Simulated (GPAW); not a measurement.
# Cost against accuracy in the optics of IF (model structure), part 2 of 2

How far do the settings move the optical read-outs of IF (model structure)? The cell was made here by substitution or stacking, whether or not such a phase is known. It was built so: All Br replaced by I and Cl replaced by F in the Cmc2_1 structure of BrCl. The cell given below was relaxed beforehand with the unnamed code.

GPAW 26.7.0; DFT, revPBE, plane-wave PAW (GPAW data sets), scalar-relativistic, RPA, optical limit.

So far, electronic dielectric constant ε∞, mean over x, y and z (by symmetry where fewer were run): step 3 (dielectric function, RPA) 2.06.

## (7) ALDA kernel

The adiabatic LDA kernel adds short-range exchange and correlation to the response; in crystals it binds no excitons.

This step: DFT, revPBE, plane-wave PAW (GPAW data sets), scalar-relativistic, linear-response TDDFT with the ALDA kernel, optical limit (GPAW 26.7.0).

The input, df.py:

```python
from gpaw.response.df import DielectricFunction

df = DielectricFunction('full.gpw', frequencies={'type': 'nonlinear', 'domega0': 0.03, 'omega2': 8},
                        ecut=80,
                        eta=0.1,
                        nbands=30,
                        txt='df.txt')
for direction in ['x']:
    df.get_dielectric_function(xc='ALDA', direction=direction, filename=f'df_{direction}.csv')
```

Started as:

```
> OMP_NUM_THREADS=1 python df.py
```

Numbers of over 12 decimals in the logs are rounded to 6 here.

The log of the run:

```text
Using integrator: PointIntegrator
NonLinearFrequencyDescriptor(from 0.000 to 36.497 eV, 422 points)
Nonperiodic BCs:  [False False False]
Using integrator: PointIntegrator
NonLinearFrequencyDescriptor(from 0.000 to 36.497 eV, 422 points)
Nonperiodic BCs:  [False False False]

Calculating chi0 body with:
    Ground state adapter containing:
    Number of spins: 1
    Number of kpoints: 144
    Number of irreducible kpoints: 47
    Number of completely occupied states: 14
    Number of partially occupied states: 14

    Linear response parametrization:
    q_c: [0.0, 0.0, 0.0]
[...]
Calculating chi0 optical extensions with:
    Ground state adapter containing:
    Number of spins: 1
    Number of kpoints: 144
    Number of irreducible kpoints: 47
    Number of completely occupied states: 14
    Number of partially occupied states: 14

    Linear response parametrization:
    Number of frequency points: 422
    Planewave cutoff: 80.0
    Number of bands: 30
    Number of planewaves: 353
    Broadening (eta): 0.1
Integrating chi0 head and wings.

Symmetries of q_c:
    Direct symmetries (Uq -> q): 2
    Indirect symmetries (TUq -> q): 2
In total 4 allowed symmetries.

47 groups of equivalent kpoints. 67.361111% reduction.

Integral kind: spectral function wings
```

Wall time 58 s (1 thread of Arm Neoverse V2, shared host); peak memory 4.4 GiB.

Read-outs, printed or worked out from the files:

```
electronic dielectric constant ε∞ along x : 1.626
```

The Im ε has structure finer than the step of the table below, so its rows give means over 0.2 eV, whole bins alone (the curve runs from 0 to 5.17 eV). Peaks (eV: height): base run 1.28: 0.0325, 1.70: 0.0491, 2.78: 0.0328; ALDA kernel 3.85: 0.436.

The runs together. The Im ε by photon energy; means over each step:

| photon energy (eV) | base run | ALDA kernel |
| --- | --- | --- |
| 0.2 | 5.2e-4 | 6.7e-4 |
| 0.4 | 0.00112 | 0.00143 |
| 0.6 | 0.00196 | 0.00240 |
| 0.8 | 0.00354 | 0.00404 |
| 1.0 | 0.00902 | 0.00913 |
| 1.2 | 0.0269 | 0.0251 |
| 1.4 | 0.0253 | 0.0245 |
| 1.6 | 0.0359 | 0.0347 |
| 1.8 | 0.0397 | 0.0415 |
| 2.0 | 0.0228 | 0.0248 |
| 2.2 | 0.0138 | 0.0160 |
| 2.4 | 0.00937 | 0.0186 |
| 2.6 | 0.0178 | 0.0505 |
| 2.8 | 0.0309 | 0.0595 |
| 3.0 | 0.0169 | 0.0316 |
| 3.2 | 0.00966 | 0.0395 |
| 3.4 | 0.0117 | 0.111 |
| 3.6 | 0.0150 | 0.144 |
| 3.8 | 0.0194 | 0.320 |
| 4.0 | 0.0158 | 0.205 |
| 4.2 | 0.0151 | 0.0633 |
| 4.4 | 0.0162 | 0.0432 |
| 4.6 | 0.0179 | 0.0438 |
| 4.8 | 0.0250 | 0.0646 |
| 5.0 | 0.0447 | 0.159 |

ε∞ along x goes from 1.54 to 1.63, at about the same cost with the bands' step included (this step alone took 58 s, against 74 s). The two runs hold different numbers of directions, so their times don't compare closely.

## (8) Broadening, 0.3 eV

The broadening is typed; it stands in for lifetimes and for the finite mesh, and it sets peak heights.

This step: DFT, revPBE, plane-wave PAW (GPAW data sets), scalar-relativistic, RPA, optical limit (GPAW 26.7.0).

The input, df.py:

```python
from gpaw.response.df import DielectricFunction

df = DielectricFunction('full.gpw', frequencies={'type': 'nonlinear', 'domega0': 0.03, 'omega2': 8},
                        ecut=80,
                        eta=0.3,
                        nbands=30,
                        txt='df.txt')
for direction in ['x']:
    df.get_dielectric_function(xc='RPA', direction=direction, filename=f'df_{direction}.csv')
```

Started as:

```
> OMP_NUM_THREADS=1 python df.py
```

The log of the run:

```text
Using integrator: PointIntegrator
NonLinearFrequencyDescriptor(from 0.000 to 36.497 eV, 422 points)
Nonperiodic BCs:  [False False False]
Using integrator: PointIntegrator
NonLinearFrequencyDescriptor(from 0.000 to 36.497 eV, 422 points)
Nonperiodic BCs:  [False False False]

Calculating chi0 body with:
    Ground state adapter containing:
    Number of spins: 1
    Number of kpoints: 144
    Number of irreducible kpoints: 47
    Number of completely occupied states: 14
    Number of partially occupied states: 14

    Linear response parametrization:
    q_c: [0.0, 0.0, 0.0]
[...]
Calculating chi0 optical extensions with:
    Ground state adapter containing:
    Number of spins: 1
    Number of kpoints: 144
    Number of irreducible kpoints: 47
    Number of completely occupied states: 14
    Number of partially occupied states: 14

    Linear response parametrization:
    Number of frequency points: 422
    Planewave cutoff: 80.0
    Number of bands: 30
    Number of planewaves: 353
    Broadening (eta): 0.3
Integrating chi0 head and wings.

Symmetries of q_c:
    Direct symmetries (Uq -> q): 2
    Indirect symmetries (TUq -> q): 2
In total 4 allowed symmetries.

47 groups of equivalent kpoints. 67.361111% reduction.

Integral kind: spectral function wings
```

Run time: 44 s. Hardware: 1 thread; peak memory 2.6 GiB.

This step gave:

| Item | Value |
| --- | --- |
| electronic dielectric constant ε∞ along x | 1.537 |

The Im ε has structure finer than the step of the table below, so its rows give means over 0.2 eV, whole bins alone (the curve runs from 0 to 5.17 eV). Peaks (eV: height): base run 1.28: 0.0325, 1.70: 0.0491, 2.78: 0.0328.

The runs together. Table of Im ε by photon energy; means over each step:

| photon energy (eV) | base run | broadening, 0.3 eV |
| --- | --- | --- |
| 0.2 | 5.2e-4 | 0.00148 |
| 0.4 | 0.00112 | 0.00316 |
| 0.6 | 0.00196 | 0.00532 |
| 0.8 | 0.00354 | 0.00859 |
| 1.0 | 0.00902 | 0.0141 |
| 1.2 | 0.0269 | 0.0213 |
| 1.4 | 0.0253 | 0.0261 |
| 1.6 | 0.0359 | 0.0303 |
| 1.8 | 0.0397 | 0.0311 |
| 2.0 | 0.0228 | 0.0268 |
| 2.2 | 0.0138 | 0.0228 |
| 2.4 | 0.00937 | 0.0218 |
| 2.6 | 0.0178 | 0.0249 |
| 2.8 | 0.0309 | 0.0280 |
| 3.0 | 0.0169 | 0.0262 |
| 3.2 | 0.00966 | 0.0243 |
| 3.4 | 0.0117 | 0.0255 |
| 3.6 | 0.0150 | 0.0284 |
| 3.8 | 0.0194 | 0.0315 |
| 4.0 | 0.0158 | 0.0338 |
| 4.2 | 0.0151 | 0.0369 |
| 4.4 | 0.0162 | 0.0421 |
| 4.6 | 0.0179 | 0.0504 |
| 4.8 | 0.0250 | 0.0646 |
| 5.0 | 0.0447 | 0.0878 |

ε∞ along x stays at 1.54, at about the same cost with the bands' step included (this step alone took 44 s, against 74 s). The two runs hold different numbers of directions, so their times don't compare closely.

## (9) The ladder

Missteps, static runs and runs along another axis are left out of this table.

Times include the step that made the bands; memory is that of the last step alone.

Times are for 1 thread of Arm Neoverse V2, shared host. The runs compared:

| no. | run | electronic dielectric constant ε∞ along x | time | memory (GiB) |
| --- | --- | --- | --- | --- |
| 1 | dielectric function, RPA | 1.538 | 3.4 min | 2.6 |
| 2 | long-range kernel, α = 0.35 with scissors of 1 eV | 1.501 | 2.9 min | 2.6 |
| 3 | ALDA kernel | 1.626 | 3.2 min | 4.4 |
| 4 | broadening, 0.3 eV | 1.537 | 2.9 min | 2.6 |

## (10) Outcome

* electronic dielectric constant ε∞, mean over x, y and z (by symmetry where fewer were run) (RPA): 2.06

ε∞, missteps apart, moves most in “ALDA kernel, E ∥ x” (+6 %) and “long-range kernel, α = 0.35 with scissors of 1 eV, E ∥ x” (-2 %). It changes by under 1 % in “local-field cutoff, 100 eV, E ∥ z” and “broadening, 0.3 eV, E ∥ x”. On the mesh the gap is 1.12 eV and the least direct gap 1.12 eV. Across the runs of step 9 the electronic dielectric constant ε∞ along x runs from 1.50 (long-range kernel, α = 0.35 with scissors of 1 eV) to 1.63 (ALDA kernel). In the base spectrum excitons and phonon-assisted transitions are missing; revPBE gaps are as a rule too small, which pulls the onset down and ε∞ up. Long-range and bootstrap kernels model the attraction of electron and hole only roughly. Spin-orbit coupling is left out although heavy atoms are present. The curves end at 5 eV, about where the summed bands run out. In this version of GPAW the matrix elements of the optical limit are incomplete, which can lower ε − 1 by up to a tenth where first-row anions or d states rule, and shift it by more in d metals. In the base run the sum runs over mesh points 0.21 Å⁻¹ apart with no interpolation, so peaks are partly noise of the mesh; over so small a direct gap single mesh points weigh heavily, so ε∞, n and their changes from run to run can be far off. Besides steps told in other documents, this task had 1 run with a known fault of program or setting; those not told in a step above aren't shown.

[Machine, clock and banner lines and Python warnings are left out of the logs.]

[Logs are printed without paths, hosts, clocks, repeated set-up lines and the standing remarks that a program may print on its own settings, such as how far it seeks lower states.]

[Hosts, paths, dates, database ids (printed as entryN), source tags and the programs' standing remarks are cut or masked in the printed files.]
